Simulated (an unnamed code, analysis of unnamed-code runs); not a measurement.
# NaS (P6_3/mmc), nudged elastic band: V_S hop (2.1 Å) (q = +1), part 3 of 4

Aim: the barrier of one jump in NaS (P6_3/mmc) at charge +1: V_S hop (2.1 Å). The model is a cell of 32 host atoms with 1 S taken out; S is the atom that moves.

unnamed code; plane-wave PAW DFT, PBEsol; nudged elastic band between two relaxed defect structures at fixed charge in a uniform background.

So far: Starting point; Relaxation of the start point, charge +1; Relaxation of the end point, charge +1.

## Step 4: Nudged elastic band, charge +1

5 movable images are laid between the ends on a pair-potential path, which keeps atoms from colliding in the first guess. Each image feels the true force across the path and a spring force along it. The highest image is set to climb to the top of the path.

This step: plane-wave PAW DFT, PBEsol; nudged elastic band between two relaxed defect structures at fixed charge in a uniform background.

File qp1_M1.neb/input.yaml:

```yaml
crystal:
  lattice:
    - [8.91764388, 0.0, 0.0]
    - [-4.45882194, 7.72290614, 0.0]
    - [0.0, 0.0, 10.06536459]
  atoms:
    - { symbol: Na, position: [-0.00010918, -0.0022214, -0.0032695] }
    - { symbol: Na, position: [0.00171608, -0.00175259, 0.49834032] }
    - { symbol: Na, position: [0.16740872, 0.34110632, 0.24969003] }
    - { symbol: Na, position: [0.33622358, 0.16292888, 0.75514933] }
    - { symbol: S, position: [0.16691373, 0.33018689, 0.63341677] }
    - { symbol: S, position: [0.32869757, 0.16797826, 0.13959605] }
    - { symbol: S, position: [0.33064691, 0.16831, 0.35280802] }
    - { symbol: S, position: [0.17042686, 0.33127677, 0.8467165] }
    - { symbol: Na, position: [0.03046232, 0.51699107, 0.01007076] }
    - { symbol: Na, position: [-0.01004896, 0.49812806, 0.50269633] }
    - { symbol: Na, position: [0.1661318, 0.83289731, 0.2470981] }
    - { symbol: Na, position: [0.33410956, 0.66524484, 0.7470883] }
    - { symbol: S, position: [0.16743442, 0.83206281, 0.63469333] }
    - { symbol: S, position: [0.32978566, 0.66845782, 0.1750948] }
    - { symbol: S, position: [0.16927922, 0.8319126, 0.84934685] }
    - { symbol: Na, position: [0.48171606, -0.0305614, 0.01063447] }
    - { symbol: Na, position: [0.50224245, 0.00861627, 0.50263838] }
    - { symbol: Na, position: [0.66197641, 0.33586435, 0.23772771] }
    - { symbol: Na, position: [0.8366765, 0.16268554, 0.75363695] }
    - { symbol: S, position: [0.66932706, 0.32988316, 0.65052648] }
    - { symbol: S, position: [0.8291476, 0.16752968, 0.14100265] }
    - { symbol: S, position: [0.83127934, 0.16853813, 0.3529685] }
    - { symbol: S, position: [0.67184793, 0.33159974, 0.86261591] }
    - { symbol: Na, position: [0.48210206, 0.51649034, 0.01375451] }
    - { symbol: Na, position: [0.50719284, 0.49230166, 0.5030524] }
    - { symbol: Na, position: [0.65725709, 0.830423, 0.24951959] }
    - { symbol: Na, position: [0.83702986, 0.66518454, 0.75608] }
    - { symbol: S, position: [0.66949867, 0.8296408, 0.63561464] }
    - { symbol: S, position: [0.82911187, 0.6672772, 0.14008842] }
    - { symbol: S, position: [0.83273904, 0.67019955, 0.35333036] }
    - { symbol: S, position: [0.66651452, 0.83105385, 0.84921491] }
total_charge: 1
basis:
  ecutwfc: 420
  xc_grid: 2
hamiltonian:
  xc: pbesol
kpoints:
  mp_grid: { grid: [1, 1, 1], shift: [0.25, 0.25, 0.25] }
magnetization:
  spin_polarized: true
  initial_magnetization: 1
  spin_locking: { lock_magnetization: hard }
scf:
  occupations: { method: fixed }
  max_iter: 80
output:
  forces: true
neb:
  images: 5
  f_tol: 0.05
  climbing: true
  initial_path: idpp
  max_iterations: 45
  order_check: false
  optimiser: fire
  final_atoms:
    - { symbol: Na, position: [0.00112198, -0.00235073, -0.00446078] }
    - { symbol: Na, position: [0.00162036, -0.00049095, 0.49749643] }
    - { symbol: Na, position: [0.16851732, 0.34212277, 0.24489652] }
[... 3 atom lines left out ...]
    - { symbol: S, position: [0.33140132, 0.17043016, 0.35443376] }
[... 1 atom line left out ...]
    - { symbol: Na, position: [-0.00914025, 0.49816543, -0.00795915] }
    - { symbol: Na, position: [0.02996726, 0.51774923, 0.48419731] }
    - { symbol: Na, position: [0.1657455, 0.83353859, 0.2476254] }
[... 2 atom lines left out ...]
    - { symbol: S, position: [0.33042954, 0.66977009, 0.31853663] }
[... 1 atom line left out ...]
    - { symbol: Na, position: [0.50072785, 0.00946897, -0.00760659] }
    - { symbol: Na, position: [0.48232879, -0.03086584, 0.48430238] }
[... 6 atom lines left out ...]
    - { symbol: Na, position: [0.50737051, 0.4922872, -0.00802978] }
    - { symbol: Na, position: [0.48286877, 0.51807198, 0.48030037] }
    - { symbol: Na, position: [0.65813813, 0.83226746, 0.24460814] }
[... 2 atom lines left out ...]
    - { symbol: S, position: [0.83066517, 0.66881367, 0.14167197] }
[... 1 atom line left out ...]
    - { symbol: S, position: [0.6693543, 0.83228748, 0.86045593] }
```

Launch:

```sh
> dft run input.yaml --threads 4 --pin off --max-ram 7536MiB --backend cpu --events-out ev --progress --plain --runs-dir out
```

Numbers of over 12 decimals in the logs are rounded to 6 here.

What it wrote:

```text
[...]
Warning: neb: disabling space-group detection — the band's intermediate images generally break the endpoint symmetry, so the full k-mesh is solved, and no spatial operation symmetrises the density, except that a semilocal band can use its path's symmetry [...]
[...]
parallel-image band execution: 4 concurrent image workers
NEB image 0
Crystal: 31 atoms, lattice volume = 693.203 Å³
Basis set: ecut = 420 eV, 13539 PW (Γ), exchange–correlation on 120×120×144 points (8 copies of the dense FFT grid, shifted against one another)
Bands: 148, of which v1, the nominal top of the filled ones, is band 117 counted from 1 (116 counted from 0)
Symmetry: 1 space group operations
k-points: 1
[...]
Starting moments: Σ|m| = 1 μB on 31 of 31 sites
[...]
SCF iter   1: F=—  HF=-36927.729105 eV  |F-HF|=—  |Δ(HF+E_count)|=         —  Δρ=3.10e-2 (↑2.73e-2 ↓3.10e-2)  dr2=2.36e1  dr2_m=6.71e-2  M=1.000 μB ∫|m|=1.025 μB  β_m=0.30  ethr=3.10e-3  ⟨swp⟩=5.0  Hψ=948  notcnv=0  defer=54
[...]
SCF iter  13: F=-36917.384480 eV  HF=-36917.384480 eV  |F-HF|=6.95e-9  |Δ(HF+E_count)|=   8.46e-8  Δρ=5.71e-7 (↑5.10e-7 ↓5.71e-7)  dr2=2.10e-8  dr2_m=7.64e-11  M=1.000 μB ∫|m|=1.062 μB  ethr=4.29e-11  ⟨swp⟩=3.0  Hψ=770  notcnv=0
SCF 1 converged in 13 iterations: F = -36917.384480 eV  dr2 = 2.10e-8
[...]
NSCF: frozen V_eff on 1 k-points
NEB image 6
SCF iter   1: F=—  HF=-36927.729228 eV  |F-HF|=—  |Δ(HF+E_count)|=         —  Δρ=3.10e-2 (↑2.73e-2 ↓3.10e-2)  dr2=2.36e1  dr2_m=6.79e-2  M=1.000 μB ∫|m|=1.025 μB  β_m=0.30  ethr=3.10e-3  ⟨swp⟩=5.0  Hψ=948  notcnv=0  defer=54
[...]
SCF iter  13: F=-36917.384536 eV  HF=-36917.384536 eV  |F-HF|=4.82e-9  |Δ(HF+E_count)|=   8.76e-8  Δρ=5.90e-7 (↑5.26e-7 ↓5.90e-7)  dr2=2.19e-8  dr2_m=8.61e-11  M=1.000 μB ∫|m|=1.063 μB  ethr=4.29e-11  ⟨swp⟩=3.0  Hψ=766  notcnv=0
SCF 2 converged in 13 iterations: F = -36917.384536 eV  dr2 = 2.19e-8
[...]
NEB end point (image 0): max|allowed force component| = 1.231e-2 eV/Å (the criterion of neb.relax_end_points is 1.000e-2)
NEB end point (image 6): max|allowed force component| = 1.553e-2 eV/Å (the criterion of neb.relax_end_points is 1.000e-2)
NEB image 1
[...]
SCF iter   1: F=—  HF=-36927.580376 eV  |F-HF|=—  |Δ(HF+E_count)|=         —  Δρ=3.09e-2 (↑2.73e-2 ↓3.09e-2)  dr2=2.34e1  dr2_m=6.65e-2  M=1.000 μB ∫|m|=1.025 μB  β_m=0.30  ethr=3.10e-3  ⟨swp⟩=5.0  Hψ=950  notcnv=0  defer=54
[...]
SCF iter  12: F=-36917.302726 eV  HF=-36917.302726 eV  |F-HF|=3.05e-8  |Δ(HF+E_count)|=   5.39e-7  Δρ=1.24e-6 (↑1.17e-6 ↓1.24e-6)  dr2=8.79e-8  dr2_m=2.22e-10  M=1.000 μB ∫|m|=1.062 μB  ethr=4.29e-11  ⟨swp⟩=2.0  Hψ=859  notcnv=0
SCF 3 converged in 12 iterations: F = -36917.302726 eV  dr2 = 8.79e-8
NEB image 2
[...]
SCF iter   1: F=—  HF=-36927.417165 eV  |F-HF|=—  |Δ(HF+E_count)|=         —  Δρ=3.09e-2 (↑2.73e-2 ↓3.09e-2)  dr2=2.33e1  dr2_m=6.60e-2  M=1.000 μB ∫|m|=1.026 μB  β_m=0.30  ethr=3.10e-3  ⟨swp⟩=5.0  Hψ=952  notcnv=0  defer=54
[...]
SCF iter  13: F=-36917.168526 eV  HF=-36917.168526 eV  |F-HF|=3.98e-9  |Δ(HF+E_count)|=   7.01e-8  Δρ=5.37e-7 (↑3.71e-7 ↓5.37e-7)  dr2=1.19e-8  dr2_m=1.63e-10  M=1.000 μB ∫|m|=1.062 μB  ethr=2.78e-11  ⟨swp⟩=2.0  Hψ=775  notcnv=0
SCF 4 converged in 13 iterations: F = -36917.168526 eV  dr2 = 1.19e-8
NEB image 3
SCF iter   1: F=—  HF=-36927.348315 eV  |F-HF|=—  |Δ(HF+E_count)|=         —  Δρ=3.09e-2 (↑2.73e-2 ↓3.09e-2)  dr2=2.33e1  dr2_m=6.59e-2  M=1.000 μB ∫|m|=1.026 μB  β_m=0.30  ethr=3.10e-3  ⟨swp⟩=5.0  Hψ=952  notcnv=0  defer=54
[...]
SCF iter  13: F=-36917.107774 eV  HF=-36917.107774 eV  |F-HF|=4.12e-9  |Δ(HF+E_count)|=   6.98e-8  Δρ=5.55e-7 (↑3.39e-7 ↓5.55e-7)  dr2=1.09e-8  dr2_m=2.20e-10  M=1.000 μB ∫|m|=1.062 μB  ethr=2.65e-11  ⟨swp⟩=2.0  Hψ=773  notcnv=0
SCF 5 converged in 13 iterations: F = -36917.107774 eV  dr2 = 1.09e-8
NEB image 4
SCF iter   1: F=—  HF=-36927.414360 eV  |F-HF|=—  |Δ(HF+E_count)|=         —  Δρ=3.09e-2 (↑2.73e-2 ↓3.09e-2)  dr2=2.33e1  dr2_m=6.62e-2  M=1.000 μB ∫|m|=1.026 μB  β_m=0.30  ethr=3.10e-3  ⟨swp⟩=5.0  Hψ=968  notcnv=0  defer=54
[...]
SCF iter  13: F=-36917.167623 eV  HF=-36917.167623 eV  |F-HF|=4.08e-9  |Δ(HF+E_count)|=   5.71e-8  Δρ=4.88e-7 (↑3.55e-7 ↓4.88e-7)  dr2=9.93e-9  dr2_m=1.05e-10  M=1.000 μB ∫|m|=1.062 μB  ethr=2.37e-11  ⟨swp⟩=2.0  Hψ=757  notcnv=0
SCF 6 converged in 13 iterations: F = -36917.167623 eV  dr2 = 9.93e-9
NEB image 5
SCF iter   1: F=—  HF=-36927.578201 eV  |F-HF|=—  |Δ(HF+E_count)|=         —  Δρ=3.09e-2 (↑2.73e-2 ↓3.09e-2)  dr2=2.34e1  dr2_m=6.68e-2  M=1.000 μB ∫|m|=1.025 μB  β_m=0.30  ethr=3.10e-3  ⟨swp⟩=5.0  Hψ=959  notcnv=0  defer=54
[...]
SCF iter  13: F=-36917.301692 eV  HF=-36917.301692 eV  |F-HF|=9.66e-9  |Δ(HF+E_count)|=   4.86e-8  Δρ=5.95e-7 (↑4.68e-7 ↓5.95e-7)  dr2=1.92e-8  dr2_m=1.53e-10  M=1.000 μB ∫|m|=1.062 μB  ethr=3.65e-11  ⟨swp⟩=2.0  Hψ=801  notcnv=0
SCF 7 converged in 13 iterations: F = -36917.301692 eV  dr2 = 1.92e-8
NEB iter   1: max|band force component| = 9.304e-1 eV/Å  barrier→ = 0.2767 eV  barrier← = 0.2768 eV  Δτ_max = 0.0148 Å  (90 SCF iters)
  M     (μB):  +1.0000  +1.0000  +1.0000  +1.0000  +1.0000  +1.0000  +1.0000
  M_abs (μB):   1.0608   1.0606   1.0606   1.0606   1.0606   1.0607   1.0610
NEB image 1
[...]
Starting moments: Σ|m| = 1 μB on 31 of 31 sites; this step starts from the density that it was given
[...]
iter 1 solved again at ethr=1.29e-7 eV; its pass at ethr=3.10e-3 eV (dr2=3.00e-4 eV) is discarded
[...]
SCF iter   7: F=-36917.309591 eV  HF=-36917.309591 eV  |F-HF|=4.77e-9  |Δ(HF+E_count)|=   6.50e-9  Δρ=6.31e-7 (↑5.50e-7 ↓6.31e-7)  dr2=1.08e-8  dr2_m=6.91e-11  M=1.000 μB ∫|m|=1.062 μB  ethr=4.29e-11  ⟨swp⟩=3.0  Hψ=644  notcnv=0
SCF 8 converged in 7 iterations: F = -36917.309591 eV  dr2 = 1.08e-8
NEB image 2
[...]
SCF iter   8: F=-36917.190465 eV  HF=-36917.190465 eV  |F-HF|=2.76e-10  |Δ(HF+E_count)|=   9.27e-9  Δρ=5.03e-7 (↑3.29e-7 ↓5.03e-7)  dr2=8.37e-9  dr2_m=1.59e-10  M=1.000 μB ∫|m|=1.062 μB  ethr=3.21e-11  ⟨swp⟩=2.0  Hψ=643  notcnv=0
SCF 9 converged in 8 iterations: F = -36917.190465 eV  dr2 = 8.37e-9
NEB image 3
[...]
SCF iter   9: F=-36917.315002 eV  HF=-36917.315002 eV  |F-HF|=3.38e-9  |Δ(HF+E_count)|=   3.49e-8  Δρ=4.34e-7 (↑3.46e-7 ↓4.34e-7)  dr2=4.80e-9  dr2_m=1.10e-10  M=1.000 μB ∫|m|=1.064 μB  ethr=1.37e-11  ⟨swp⟩=1.5  Hψ=636  notcnv=0
SCF 112 converged in 9 iterations: F = -36917.315002 eV  dr2 = 4.80e-9
NEB image 5
[...]
SCF iter   9: F=-36917.363058 eV  HF=-36917.363058 eV  |F-HF|=2.87e-9  |Δ(HF+E_count)|=   1.73e-8  Δρ=3.11e-7 (↑2.82e-7 ↓3.11e-7)  dr2=2.88e-9  dr2_m=2.39e-11  M=1.000 μB ∫|m|=1.063 μB  ethr=1.07e-11  ⟨swp⟩=1.0  Hψ=627  notcnv=0
SCF 113 converged in 9 iterations: F = -36917.363058 eV  dr2 = 2.88e-9
NEB image 1
[...]
NEB image 2
[...]
NEB image 4
[...]
NEB image 5
[...]
NEB image 3
[...]
the band table was solved once a step of the walk had ended and its energy, with any forces and stress, was formed, with the checks that follow a solve (1408 applications of the Hamiltonian). They found nothing against the state; [...]
NEB iter  23: max|band force component| = 4.147e-2 eV/Å  barrier→ = 0.0935 eV  barrier← = 0.0935 eV  CI = image 3  Δτ_max = 0.0000 Å  (45 SCF iters)
  M     (μB):  +1.0000  +1.0000  +1.0000  +1.0000  +1.0000  +1.0000  +1.0000
  M_abs (μB):   1.0608   1.0617   1.0621   1.0623   1.0621   1.0617   1.0610
NEB image 0, for a test of the images' electronic states
[...]
SCF iter  13: F=-36917.384480 eV  HF=-36917.384480 eV  |F-HF|=1.24e-10  |Δ(HF+E_count)|=  3.64e-11  Δρ=1.14e-7 (↑7.41e-8 ↓1.14e-7)  dr2=5.97e-10  dr2_m=9.05e-12  M=1.000 μB ∫|m|=1.062 μB  ethr=4.00e-12  ⟨swp⟩=1.0  Hψ=583  notcnv=0
SCF 114 converged in 13 iterations: F = -36917.384480 eV  dr2 = 5.97e-10
NEB image 3, for a test of the images' electronic states
[...]
SCF iter  10: F=-36917.290996 eV  HF=-36917.290996 eV  |F-HF|=6.75e-9  |Δ(HF+E_count)|=   6.98e-8  Δρ=4.77e-7 (↑4.47e-7 ↓4.77e-7)  dr2=9.46e-9  dr2_m=2.57e-11  M=1.000 μB ∫|m|=1.064 μB  ethr=4.29e-11  ⟨swp⟩=3.0  Hψ=738  notcnv=0
SCF 115 converged in 10 iterations: F = -36917.290996 eV  dr2 = 9.46e-9
NEB image 3, for a test of the images' electronic states
[...]
SCF iter  10: F=-36917.290996 eV  HF=-36917.290996 eV  |F-HF|=6.42e-9  |Δ(HF+E_count)|=   6.63e-8  Δρ=4.73e-7 (↑4.39e-7 ↓4.73e-7)  dr2=9.27e-9  dr2_m=2.76e-11  M=1.000 μB ∫|m|=1.064 μB  ethr=4.29e-11  ⟨swp⟩=3.0  Hψ=738  notcnv=0
SCF 116 converged in 10 iterations: F = -36917.290996 eV  dr2 = 9.27e-9
NEB image 6, for a test of the images' electronic states
[...]
SCF iter  13: F=-36917.384536 eV  HF=-36917.384536 eV  |F-HF|=1.19e-9  |Δ(HF+E_count)|=  3.20e-10  Δρ=2.30e-7 (↑8.65e-8 ↓2.30e-7)  dr2=1.96e-9  dr2_m=5.71e-11  M=1.000 μB ∫|m|=1.063 μB  ethr=5.37e-12  ⟨swp⟩=1.0  Hψ=552  notcnv=0
SCF 117 converged in 13 iterations: F = -36917.384536 eV  dr2 = 1.96e-9
electronic states of the nudged elastic band's images, tested at iteration 23, where its forces meet neb.f_tol (images are counted from 0 at the initial end point): SCFs from a neighbouring image's density for 0, 3, 6. [...]
SCF converged after 9 iterations
[...]
Magnetization: 1.0000 μB (117.0000 up, 116.0000 down)
Absolute magnetization: 1.0623 μB (∫|ρ↑−ρ↓|, with the PAW one-centre terms)
[...]
Per-site moments (μB) at R_I (Å): [(0.000778629, 1.207684), (0.000777377, 1.206679), (6.312626359968782e-5, 1.086250), [... 28 left out ...]
Free energy (F): -36917.290996 eV
[...]
Internal energy: -36917.290996 eV  (E = F + TS)
E sigma→0 (E₀):  -36917.290996 eV
Fermi energy:    3.235036 (↑ 3.213496, ↓ 3.235036) eV
[...]
--- Forces (eV/Å), atoms counted from 1 ---
  atom   1  Na     0.00076723     0.00069780     0.00056974
  atom   2  Na     0.00072579     0.00053431    -0.00056830
  atom   3  Na    -0.00095808     0.00825969    -0.00013607
  [... 5 atoms left out ...]
  atom   9  Na     0.00097962    -0.00342010    -0.00334393
  atom  10  Na     0.00072626    -0.00365409     0.00314268
  atom  11  Na     0.00242434     0.00305647    -0.00018686
  [... 2 atoms left out ...]
  atom  14  S      0.00228648     0.01738079     0.00032442
  [... 1 atom left out ...]
  atom  16  Na     0.00133820     0.00643436    -0.01090831
  atom  17  Na     0.00143144     0.00563937     0.01068882
  [... 6 atoms left out ...]
  atom  24  Na    -0.00480228     0.00001786     0.00605053
  atom  25  Na    -0.00447852     0.00033468    -0.00614361
  atom  26  Na    -0.00993561    -0.00150306     0.00009663
  [... 5 atoms left out ...]
  max |Σ_I F_I| component: 1.15e-5 eV/Å
--- Band table (eV) ---
[...]
this run last wrote the band of iteration 23 to <dir>; this run last wrote the band within `neb.f_tol` of iteration 21 to <dir>
--- NEB band (7 images, 23 band iterations, 910 SCF iterations, 46 more in tests of the images' electronic states and relaxations of end points) ---
  forward barrier  = 0.093483 eV
  backward barrier = 0.093539 eV
  climbing image's point = of an order that was not read
  energies are F+E_penalty+E_count in eV, relative to image 0
  image     s (Å)  Δ vs image 0  max|band force component| (eV/Å)     M (μB)  M_abs (μB)
      0    0.0000      0.000000                                 —    +1.0000      1.0608
      1    0.3450      0.020553                          2.387e-2    +1.0000      1.0617
      2    0.6898      0.069073                          3.821e-2    +1.0000      1.0621
  *   3    1.0321      0.093483                          1.738e-2    +1.0000      1.0623
      4    1.3696      0.069477                          4.147e-2    +1.0000      1.0621
      5    1.7095      0.021422                          2.522e-2    +1.0000      1.0617
      6    2.0495     -0.000056                                 —    +1.0000      1.0610
  climbing-image geometry (image 3):
  cell:  # Å, volume = 693.2029 Å³
    - [8.91764388, 0.0, 0.0]
    - [-4.45882194, 7.72290614, 0.0]
    - [0.0, 0.0, 10.06536459]
  atoms:
    - { symbol: Na, position: [0.000639, -0.002134, -0.006786] }
    - { symbol: Na, position: [0.001617, -0.001192, 0.501160] }
    - { symbol: Na, position: [0.162988, 0.331683, 0.247525] }
    - { symbol: Na, position: [0.337104, 0.162184, 0.746692] }
    - { symbol: S, position: [0.168134, 0.331906, 0.639525] }
    - { symbol: S, position: [0.330394, 0.169945, 0.139693] }
    - { symbol: S, position: [0.332671, 0.171153, 0.353778] }
    - { symbol: S, position: [0.170471, 0.330771, 0.852751] }
    - { symbol: Na, position: [0.020973, 0.513481, 0.013258] }
    - { symbol: Na, position: [0.019316, 0.513730, 0.481728] }
    - { symbol: Na, position: [0.158728, 0.840373, 0.247230] }
    - { symbol: Na, position: [0.333853, 0.665657, 0.747176] }
    - { symbol: S, position: [0.167847, 0.830793, 0.639798] }
    - { symbol: S, position: [0.330617, 0.672644, 0.247292] }
    - { symbol: S, position: [0.168626, 0.831609, 0.854618] }
    - { symbol: Na, position: [0.484300, -0.023365, 0.015748] }
    - { symbol: Na, position: [0.484615, -0.024911, 0.478052] }
    - { symbol: Na, position: [0.663353, 0.335899, 0.247188] }
    - { symbol: Na, position: [0.835643, 0.162874, 0.747157] }
    - { symbol: S, position: [0.668601, 0.328836, 0.641547] }
    - { symbol: S, position: [0.830646, 0.169586, 0.140593] }
    - { symbol: S, position: [0.831949, 0.170811, 0.353748] }
    - { symbol: S, position: [0.670314, 0.330370, 0.852700] }
    - { symbol: Na, position: [0.490555, 0.509607, 0.012473] }
    - { symbol: Na, position: [0.490419, 0.509754, 0.481792] }
    - { symbol: Na, position: [0.671574, 0.838288, 0.246802] }
    - { symbol: Na, position: [0.836891, 0.662438, 0.747702] }
    - { symbol: S, position: [0.668251, 0.828704, 0.641658] }
    - { symbol: S, position: [0.828983, 0.666219, 0.140542] }
    - { symbol: S, position: [0.830133, 0.668401, 0.354771] }
    - { symbol: S, position: [0.667121, 0.830948, 0.854935] }
```

The job ended after 11 min (4 threads of Intel Xeon 6975P-C (Granite Rapids), shared host; peak memory 4.2 GiB).

The path, image by image:

```tsv
image	path (Å)	energy (eV)	S14: x, y, z (Å)
0	0.000	0.0000	-0.040, 5.162, 1.762
1	0.345	0.0206	-0.043, 5.184, 1.978
2	0.690	0.0691	-0.052, 5.200, 2.219
3	1.032	0.0935	-0.051, 5.195, 2.489
4	1.370	0.0695	-0.052, 5.202, 2.755
5	1.709	0.0214	-0.044, 5.188, 2.993
6	2.049	-0.0001	-0.040, 5.173, 3.206
```

Numbers from this step:

- free energy: -36917.2910 eV
- total moment: 1 μB
- integral of the absolute spin density: 1.062 μB
- spin contamination: 8.94e-4
- barrier forward: 0.09348 eV
- barrier backward: 0.09354 eV
- end less start: -5.63e-5 eV
- hop length: 1.444 Å

Track of the atom that was set to move:

```tsv
image	x (Å)	y (Å)	z (Å)	nearest neighbour	distance (Å)
0	-0.04	5.162	1.762	Na	2.635
1	-0.043	5.184	1.978	Na	2.63
2	-0.052	5.2	2.219	Na	2.618
3	-0.051	5.195	2.489	Na	2.623
4	-0.052	5.202	2.755	Na	2.618
5	-0.044	5.188	2.993	Na	2.63
6	-0.04	5.173	3.206	Na	2.635
```

The band met its tolerance of 0.05 eV/Å after 23 iterations, with image 3 on top (the start counts as 0). S14, which moves farthest between the ends, has 6 Na at 2.64 to 2.86 Å nearest at the start and 3 Na at 2.62 Å at the top.

(Part 3 of 4 ends here.)

[Logs are printed without paths, hosts, clocks, repeated set-up lines and the standing remarks that a program may print on its own settings, such as how far it seeks lower states.]

[Hosts, paths, dates, database ids (printed as entryN), source tags and the programs' standing remarks are cut or masked in the printed files.]
